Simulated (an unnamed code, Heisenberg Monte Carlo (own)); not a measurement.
# MnAu2: checking a spin model with pencil and paper

Given the computed couplings of MnAu2, work out by hand what they imply, and check the program's own numbers.

Calculated with the unnamed code; PBEsol; plane-wave spin-polarised DFT, collinear, default PAW files, exchange couplings from one run's states.

The database entry behind the starting cell differs from later determinations by our own check (an axis about 1.9 % short against later determinations), so it need not match the best structure at ambient conditions.

In doubt: couplings from runs with rigid moments are approximate, which bears on exchange couplings and what follows from them.

**1. The structure**

Symmetry: I4/mmm, No. 139, tetragonal system. The conventional cell has a = 3.363 Å, b = 3.363 Å, c = 8.592 Å, α = 90.00°, β = 90.00°, γ = 90.00°. Mn has 10 Au at 2.70 to 3.01 Å nearest. Au has 5 Au at 2.58 to 2.93 Å and 5 Mn at 2.70 to 3.01 Å nearest. Farther neighbours are not listed.

**2. What the run gave**

input.yaml reads:

```yaml
crystal:
  lattice:
    - [-1.6815, 1.6815, 4.296]
    - [1.6815, -1.6815, 4.296]
    - [1.6815, 1.6815, -4.296]
  atoms:
    - { symbol: Mn, position: [0.0, 0.0, 0.0], spin: 3.8 }
    - { symbol: Au, position: [0.35, 0.35, 0.0] }
    - { symbol: Au, position: [0.65, 0.65, 0.0] }
magnetization:
  spin_polarized: true
kpoints:
  mp_grid: { grid: [18, 18, 18] }
  band_path:
    path:
      - [0.0, 0.0, 0.0]
      - [0.0, 0.0, 0.5]
      - [0.25, 0.25, 0.25]
      - [0.0, 0.5, 0.0]
      - [0.0, 0.0, 0.0]
      - [0.5, 0.5, -0.5]
      - [0.2883005673, 0.7116994327, -0.2883005673]
    npoints: 11
hamiltonian:
  xc: pbesol
scf:
  occupations: { method: fermi_dirac, width: 0.1 }
  lower_state_search: "off"
output:
  write_bands: true
  eigenstates:
    nscf_kmesh: { grid: [24, 24, 24] }
    top_band: c40
    exchange_couplings: { magnetic: [{ species: Mn }] }
checkpoint:
  read: ground.run
```

The run is started by

```
dft run input.yaml --threads 2 --pin off --max-ram 5120MiB --backend cpu --events-out ev --progress --plain --runs-dir out
```

Numbers of over 12 decimals in the logs are rounded to 6 here.

The log of the run:

```text
[...]
k-point 0 ↑: bands = [... 23 lower, 15.8514, 16.5252, 16.5252, 17.0733, 17.5447, 21.1187, 22.1615, 28.0668, ... 4 higher]
  k-point 1 ↑: bands = [... 23 lower, 15.9242, 16.5342, 16.7501, 17.0610, 17.5875, 21.2227, 22.2481, 27.3108, ... 4 higher]
  k-point 2 ↑: bands = [... 23 lower, 16.0267, 16.5586, 17.0280, 17.0992, 17.6642, 21.5444, 22.5014, 25.8672, ... 4 higher]
  k-point 479 ↓: bands = [... 23 lower, 16.8047, 19.8880, 20.3806, 20.3806, 20.5574, 20.8005, 24.1091, 24.1091, ... 4 higher]
[key lines of the parts left out:]
SCF converged after 2 iterations
Magnetization: 3.9982 μB (28.4991 up, 24.5009 down)
Free energy (F): -29882.957273 eV
Fermi energy:    19.006227 eV
```

It took 19 min on 2 threads of Arm Neoverse V1, shared host; peak memory 2.5 GiB.

No rotation is typed; constrained moments failed or did not fit here, and the run fell back to rigid ones.

This run about the ferromagnetic state, at rigid moments, gave the couplings below. The convention is E = −Σ J_ij e_i·e_j over ordered pairs of unit vectors, so every pair counts twice and J > 0 favours parallel moments. The Mn atoms that carry the moments see the same couplings, so one of them stands for all; s is +1 for neighbours whose moment is parallel in this state and −1 for opposed ones.

| distance (Å) | neighbours z | s | J (meV) |
| --- | --- | --- | --- |
| 3.36 | 4 | +1 | 11.2 |
| 4.76 | 4 | +1 | 1.01 |
| 4.91 | 8 | +1 | 5.67 |
| 6.73 | 4 | +1 | -0.526 |
| 6.84 | 16 | +1 | 0.815 |
| 7.52 | 8 | +1 | -0.181 |
| 8.33 | 8 | +1 | -1.19 |

Shells beyond 8.33 Å are left out: from this cut on the running sum stays, over the next shells, within 2.5 % of the sum out to 10.9 Å, so closeness to the program's value is partly built in; the exercise shows the formula.

**3. The molecular field**

In mean field each spin sees h = 2 J₀ m along its own direction, with J₀ = Σ z s J (the 2 comes from counting each pair twice). For classical unit spins m = coth x − 1/x with x = h/k_BT, which is x/3 for small x, so order sets in at k_BT = 2 J₀/3.

| distance (Å) | z × s × J | term (meV) | running J₀ (meV) | 2 J₀/3k_B (K) |
| --- | --- | --- | --- | --- |
| 3.36 | 4 × (+1) × (11.2) | 44.8 | 44.8 | 347 |
| 4.76 | 4 × (+1) × (1.01) | 4.04 | 48.8 | 378 |
| 4.91 | 8 × (+1) × (5.67) | 45.4 | 94.2 | 729 |
| 6.73 | 4 × (+1) × (-0.526) | -2.10 | 92.1 | 713 |
| 6.84 | 16 × (+1) × (0.815) | 13.0 | 105 | 813 |
| 7.52 | 8 × (+1) × (-0.181) | -1.45 | 104 | 802 |
| 8.33 | 8 × (+1) × (-1.19) | -9.52 | 94.2 | 729 |

With k_B = 0.08617 meV/K: T = 2 × 94.17 / (3 × 0.08617) = 729 K. The program, summing all shells, gives 698 K.

**4. Spin waves**

A small precession e_i ∝ exp(iq·R_i) about the ferromagnet obeys ħω(q) = (2g/μ)[J(0) − J(q)], without damping, with g = 2, μ = 3.994 the moment in Bohr magnetons that a rotation carries, and J(q) = Σ J cos(q·R). At the point X, q = (0.000, 0.000, 0.500) in fractions of the reciprocal vectors:

| distance (Å) | z | Σ cos(q·R) | (z − Σ cos) × J (meV) |
| --- | --- | --- | --- |
| 3.36 | 4 | -4.00 | 89.6 |
| 4.76 | 4 | 4.00 | 0 |
| 4.91 | 8 | 0.00 | 45.4 |
| 6.73 | 4 | 4.00 | 0 |
| 6.84 | 16 | 0.00 | 13.0 |
| 7.52 | 8 | -8.00 | -2.90 |
| 8.33 | 8 | 0.00 | -9.52 |

The sum is 136 meV, so ħω = 4 × 135.6 / 3.994 = 136 meV. The program's branch has 132 meV there.

**5. Long waves**

For small q, 1 − cos(q·R) ≈ (q·R)²/2, and the mean over directions gives q²R²/6. So ħω = D q² with D = (4/μ) Σ z J R²/6 = 244 meV Å² from the listed shells; the program's fit gives 168 meV Å². The weight R² lets far shells count more here than in J₀, so the short table is less accurate for D.

**6. A check against total energies**

The energy of a collinear order is −Σ z s J a spin, with the signs s of that order. Summed by program over every pair out to 10.9 Å, against the free energies of self-consistent runs at a smearing of 0.1 eV (meV a magnetic atom, above «ferro +»; q in fractions of the reciprocal vectors of the smallest cell):

| typed order | from the couplings | self-consistent | largest moment (μB) |
| --- | --- | --- | --- |
| antiferro q=(1/2,1/2,1/2) +− | 99.0 | 118 | 3.84 |
| antiferro q=(0,1/2,0) +− | 99.7 | 133 | 3.79 |
| antiferro q=(0,0,1/2) +− | 138 | 187 | 3.81 |

**7. Summary of results**

| Property | Result |
| --- | --- |
| J₀ from the table | 94.2 meV |
| mean-field temperature by hand | 729 K |
| mean-field temperature of the program | 698 K |
| magnon at X, by hand and by the program | 136 and 132 meV |
| spin-wave stiffness, by hand and by the program | 244 and 168 meV Å² |

What this shows: The table gives J₀ = 94.2 meV and a mean-field temperature of 729 K, 4.3 % from the program's value. Summed by distance, the neighbours at 4.91 Å support the order most, with 45.4 meV. The negative terms, 3 of 7, work against the order and lower J₀ by 13.1 meV together. The couplings miss the energies of the other orders by up to 26 %; leaving out the last 1 Å of pairs moves the sums by up to 3.11 meV. Fluctuations lower the estimate: 469 K by Tyablikov, 497 K by Monte Carlo (own code), smoothed heat-capacity peak and 550 K by its susceptibility peak, against 698 K in mean field.

What this leaves open: This exercise is set only for crystals whose listed pairs give the program's mean-field value within 4 %, so that agreement is no test of the method. Temperatures are for classical spins of fixed length. Couplings at rigid moments can miss size and sign. The cell is a database entry; whether it is the phase that this substance takes at low temperature was not checked, so the results belong to this structure alone. The program's own search for lower states was off in the run that this rests on.

[Logs and program files are shortened in this print: banners, set-up blocks, solver, clock and traceback lines can be left out without a mark of their own.]

[Logs are printed without paths, hosts, clocks, repeated set-up lines and the standing remarks that a program may print on its own settings, such as how far it seeks lower states.]

[Hosts, paths, dates, database ids (printed as entryN), source tags and the programs' standing remarks are cut or masked in the printed files.]

[Where a cell is said to come from a database of computed structures, the database is the Materials Project.]
